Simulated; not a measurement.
# Collinear magnetic orders of hypothetical V3CdB, part 2 of 2

Wanted: the moments of hypothetical V3CdB and the energy of each order that was tried.

Plane-wave spin-polarised DFT; first run at PBE; each input names its own settings.

So far. Step 3 (Relaxation): Little changed from the start: no atom moved by 0.005 Å and no cell edge by 0.1 %. The relaxed cell has a = 4.120 Å (conventional setting).

## 4. Run 1 (ferro +++)

Level of this step: PBE; plane-wave spin-polarised DFT, collinear, default PAW files, self-consistent single point.

The first start has every moment pointing the same way.

Contents of input.yaml:

```yaml
crystal:
  lattice:
    - [4.12005776, 0.0, 0.0]
    - [0.0, 4.12005776, 0.0]
    - [0.0, 0.0, 4.12005776]
  atoms:
    - { symbol: V, position: [0.0, 0.5, 0.5], spin: 1.5 }
    - { symbol: V, position: [0.5, 0.5, 0.0], spin: 1.5 }
    - { symbol: V, position: [0.5, 0.0, 0.5], spin: 1.5 }
    - { symbol: Cd, position: [0.0, 0.0, 0.0] }
    - { symbol: B, position: [0.5, 0.5, 0.5] }
magnetization:
  spin_polarized: true
kpoints:
  mp_grid: { grid: [12, 12, 12] }
hamiltonian:
  xc: pbe
scf:
  occupations: { method: fermi_dirac, width: 0.15 }
  lower_state_search: "off"
checkpoint:
  write: ground.run
  compress: false
  write_wavefunctions: false
  write_every: 100000
output:
  write_density: true
  write_potential: true
  elf: true
  volumetric_format: npy
```

Started as:

```bash
> dft run input.yaml --threads 2 --pin off --max-ram 5120MiB --backend cpu --events-out ev --progress --plain --runs-dir out
```

Numbers of over 12 decimals in the logs are rounded to 6 here.

The program printed:

```text
[...]
Crystal: 5 atoms, lattice volume = 69.937 Å³
Basis set: ecut = 420 eV, 1357 PW (Γ)
Bands: 41, of which v1, the nominal top of the filled ones, is band 31 counted from 1 (30 counted from 0)
Symmetry: 48 space group operations
[...]
k-points: 84 of 1728
[...]
Starting moments: Σ|m| = 4.5 μB on 3 of 5 sites
[...]
SCF iter   1: F=—  HF=-17152.589136 eV  |F-HF|=—  |Δ(HF+E_count)|=         —  Δρ=9.59e-2 (↑9.59e-2 ↓6.30e-2)  dr2=2.18e1  dr2_m=1.68e0  M=2.356 μB ∫|m|=2.509 μB  β_m=0.30  ethr=3.10e-3  ⟨swp⟩=4.7  Hψ=20884  notcnv=0
[...]
SCF iter  19: F=-17147.453626 eV  HF=-17147.453626 eV  |F-HF|=2.98e-10  |Δ(HF+E_count)|=   1.81e-9  Δρ=5.74e-7 (↑5.74e-7 ↓5.00e-7)  dr2=5.40e-10  dr2_m=8.44e-12  M=0.000 μB ∫|m|=0.000 μB  ethr=1.03e-11  ⟨swp⟩=1.0  Hψ=17564  notcnv=0
the search or the solves at the SCF's close seem to have found levels that the self-consistency loop had missed (the run counts 1). By its estimate they hold under 1e-12 electrons; where the run keeps them, the occupations were computed again with them
[...]
SCF 1 converged in 19 iterations: F = -17147.453626 eV  dr2 = 5.40e-10
[...]
SCF converged after 19 iterations
Magnetization: 0.0000 μB (31.0000 up, 31.0000 down)
Absolute magnetization: 0.0000 μB (∫|ρ↑−ρ↓|, with the PAW one-centre terms)
[...]
Per-site moments (μB) at R_I (Å): [(1.8612982741754067e-6, 0.849761913), (1.86129827433452e-6, 0.849761913), (1.861298274691608e-6, 0.849761913), (-1.285655306567389e-7, 1.201745), (-6.492533994997688e-7, 0.849761913)]
Free energy (F): -17147.453626 eV
[...]
Internal energy: -17147.126573 eV  (E = F + TS)
E sigma→0 (E₀):  -17147.290099 eV
Entropy (-TS):   -0.327053 eV (-65.411 meV/atom)
Fermi energy:    14.941408 eV
[...]
--- Band table (eV; the first three rows and the last of 168) ---
  k-point 0 ↑: bands = [... 27 lower, 13.8152, 14.2398, 14.2398, 14.2398, 15.9897, 15.9897, 15.9897, 16.2567, ... 6 higher]
  k-point 1 ↑: bands = [... 27 lower, 13.8570, 14.1832, 14.1832, 14.1987, 15.9707, 15.9982, 15.9982, 16.1955, ... 6 higher]
  k-point 2 ↑: bands = [... 27 lower, 13.9795, 14.0441, 14.0441, 14.0603, 15.9188, 15.9625, 15.9947, 15.9947, ... 6 higher]
  k-point 83 ↓: bands = [... 27 lower, 14.2647, 14.2647, 14.8622, 14.8622, 14.8622, 15.3176, 15.3176, 15.3176, ... 6 higher]
```

Elapsed: 33 s, on 2 threads of Arm Neoverse V1, shared host; peak memory 0.58 GiB; 65 s of CPU time.

The column dr2 measures how far the density is from self-consistency, as an energy; F and HF (Harris–Foulkes) agree once it is small.

The site moment vanishes on all atoms.

The run ends non-magnetic by the rule used here (no moment over 0.15 μB; the largest is 0.000).

Valence density in the ac plane at fractional y = 0.500, with atoms of V and B within 0.2 Å of it. It is the smooth field of the valence electrons, not physical close to the nuclei.

Values in e/Å³, 14 rows by 14 columns, each cell a mean:
```
 0  0  0  0  1  3  9 12  7  2  0  0  0  0
 0  0  0  0  0  1  4  5  3  1  0  0  0  0
 0  0  0  0  0  0  1  1  1  0  0  0  0  0
 0  0  0  0  0  0  1  1  0  0  0  0  0  0
 3  2  1  0  0  1  1  1  1  1  0  0  1  2
 9  6  2  1  1  1  1  1  1  1  0  1  3  7
15 10  3  1  1  1  1  0  1  1  1  1  5 12
12  8  2  1  1  1  1  1  1  1  1  1  4  9
 4  3  1  0  0  1  1  1  1  1  0  0  1  3
 1  1  0  0  0  0  1  1  1  0  0  0  0  1
 0  0  0  0  0  0  1  1  1  0  0  0  0  0
 0  0  0  0  0  1  2  3  2  1  0  0  0  0
 0  0  0  0  1  3  8 10  6  2  0  0  0  0
 0  0  0  0  1  4 12 15  9  3  0  0  0  0
```
Columns run along a (4.1 Å), rows up along c (4.1 Å). Atoms in or near the plane, at fractional coordinates: V at (0.00, 0.50), V at (0.50, 0.00), B at (0.50, 0.50).

ELF in the ac plane at fractional y = 0.500, with atoms of V and B within 0.2 Å of it. It is the smooth field of the valence electrons, not physical close to the nuclei.

Ten even steps from '_' (0.00) to '@' (0.75), each cell a mean:
```
++++--..--%%@@@@@@##::::==++
====--::::++%%%%##==..::====
::::------::----::::----::::
::..::==****++++++**++--..::
%%**::--%%@@%%##%%@@**::==##
@@@@++::##%%==--**%%++::##@@
@@@@**--####..__--##++--%%@@
@@@@**::####::..==%%++--%%@@
%%##----%%@@####%%@@**::++%%
==--::--##%%######%%**--::--
..::--==----::--::--==--::..
--------::--****++::::------
++++--::--##@@@@@@**..::==++
++++--..==%%@@@@@@%%::::==++
```
Columns run along a (4.1 Å), rows up along c (4.1 Å). Atoms in or near the plane, at fractional coordinates: V at (0.00, 0.50), V at (0.50, 0.00), B at (0.50, 0.50).

## 5. Run 2 (antiferro q=(0,0,1/2) +−+−−+)

Wavevectors q are in fractions of the reciprocal vectors of the first cell as typed.

Opposed moments come next; the k mesh has the same density, so that energies compare.

The cell is doubled to 10 atoms to hold this order.

input.yaml, the sections that differ from step 4:

```yaml
crystal:
  lattice:
    - [4.12005776, 0.0, 0.0]
    - [0.0, 4.12005776, 0.0]
    - [0.0, 0.0, 8.24011552]
  atoms:
    - { symbol: V, position: [0.0, 0.5, 0.25], spin: 1.5 }
    - { symbol: V, position: [0.0, 0.5, 0.75], spin: -1.5 }
    - { symbol: V, position: [0.5, 0.5, 0.0], spin: 1.5 }
    - { symbol: V, position: [0.5, 0.5, 0.5], spin: -1.5 }
    - { symbol: V, position: [0.5, 0.0, 0.25], spin: -1.5 }
    - { symbol: V, position: [0.5, 0.0, 0.75], spin: 1.5 }
    - { symbol: Cd, position: [0.0, 0.0, 0.0] }
    - { symbol: Cd, position: [0.0, 0.0, 0.5] }
    - { symbol: B, position: [0.5, 0.5, 0.25] }
    - { symbol: B, position: [0.5, 0.5, 0.75] }
kpoints:
  mp_grid: { grid: [12, 12, 6] }
# magnetization, hamiltonian, scf, checkpoint: as in step 4
# output: removed
```

The program printed:

```text
[...]
Crystal: 10 atoms, lattice volume = 139.875 Å³
Basis set: ecut = 420 eV, 2763 PW (Γ)
Bands: 82, of which v1, the nominal top of the filled ones, is band 62 counted from 1 (61 counted from 0)
Symmetry: 8 space group operations
[...]
k-points: 112 of 864 (time reversal used)
[...]
Starting moments: Σ|m| = 9 μB on 6 of 10 sites
Starting magnetic order: antiferromagnet; a translation exchanges its spin sublattices: spin-degenerate at every k-point
[...]
SCF iter   1: F=—  HF=-34305.437746 eV  |F-HF|=—  |Δ(HF+E_count)|=         —  Δρ=7.69e-2 (↑7.69e-2 ↓7.69e-2)  dr2=4.29e1  dr2_m=2.64e0  M=0.000 μB ∫|m|=5.519 μB  β_m=0.30  ethr=3.10e-3  ⟨swp⟩=5.1  Hψ=27986  notcnv=0
[...]
SCF iter  28: F=-34294.907251 eV  HF=-34294.907251 eV  |F-HF|=6.91e-10  |Δ(HF+E_count)|=  5.53e-10  Δρ=4.91e-7 (↑4.91e-7 ↓4.91e-7)  dr2=1.11e-9  dr2_m=6.44e-11  M=0.000 μB ∫|m|=0.000 μB  ethr=2.09e-11  ⟨swp⟩=1.0  Hψ=21698  notcnv=0
[...]
SCF 1 converged in 28 iterations: F = -34294.907251 eV  dr2 = 1.11e-9
[...]
SCF converged after 28 iterations
Magnetization: 0.0000 μB (62.0000 up, 62.0000 down)
Absolute magnetization: 0.0001 μB (∫|ρ↑−ρ↓|, with the PAW one-centre terms)
[...]
Per-site moments (μB) at R_I (Å): [(1.3789878417930184e-5, 0.849761913), (-1.3789878417930184e-5, 0.849761913), (2.6403289812839405e-5, 0.849761913), (-2.6403289812839405e-5, 0.849761913), (-1.3789878417930186e-5, 0.849761913), (1.3789878417930188e-5, 0.849761913), (-4.103151889747132e-7, 1.201745), (4.103151889747124e-7, 1.201745), (0, 0.849761913), (0, 0.849761913)]
Free energy (F): -34294.907251 eV
[...]
Internal energy: -34294.253148 eV  (E = F + TS)
E sigma→0 (E₀):  -34294.580200 eV
Entropy (-TS):   -0.654103 eV (-65.410 meV/atom)
Fermi energy:    14.941420 eV
[...]
```

The job ended after 4 min (2 threads; peak memory 1.5 GiB; 8 min of CPU time).

The site moment vanishes on all atoms.

The run ends non-magnetic by the rule used here (no moment over 0.15 μB; the largest is 0.000).

## 6. Summary of results

| Item | Value |
| --- | --- |
| lowest state found | non-magnetic |
| starts that kept a moment | 0 of 2 |

None of the 2 starts keeps a moment, so these runs find no magnetism at this level; orders in larger cells may still exist. The runs' energies spread over under 0.001 meV an atom. Over both relaxations the volume changed by -4.5 %. The shortest V–V distance went from 2.96 to 2.91 Å.

**Limits.** Only free energies at a smearing of 0.15 eV are compared; with states at the Fermi level the differences shift at zero width. Only the starts of this study were tried, which is no proof of the ground state: further patterns and wavevectors are not in the ranking. The program's own search for lower states was off in the run that this rests on. The compound is invented; its stability against other structures was not tested.

[Logs and program files are shortened in this print: banners, set-up blocks, solver, clock and traceback lines can be left out without a mark of their own.]

[Logs are printed without paths, hosts, clocks, repeated set-up lines and the standing remarks that a program may print on its own settings, such as how far it seeks lower states.]

[Hosts, paths, dates, database ids (printed as entryN), source tags and the programs' standing remarks are cut or masked in the printed files.]

[Where a cell is said to come from a database of computed structures, the database is the Materials Project.]
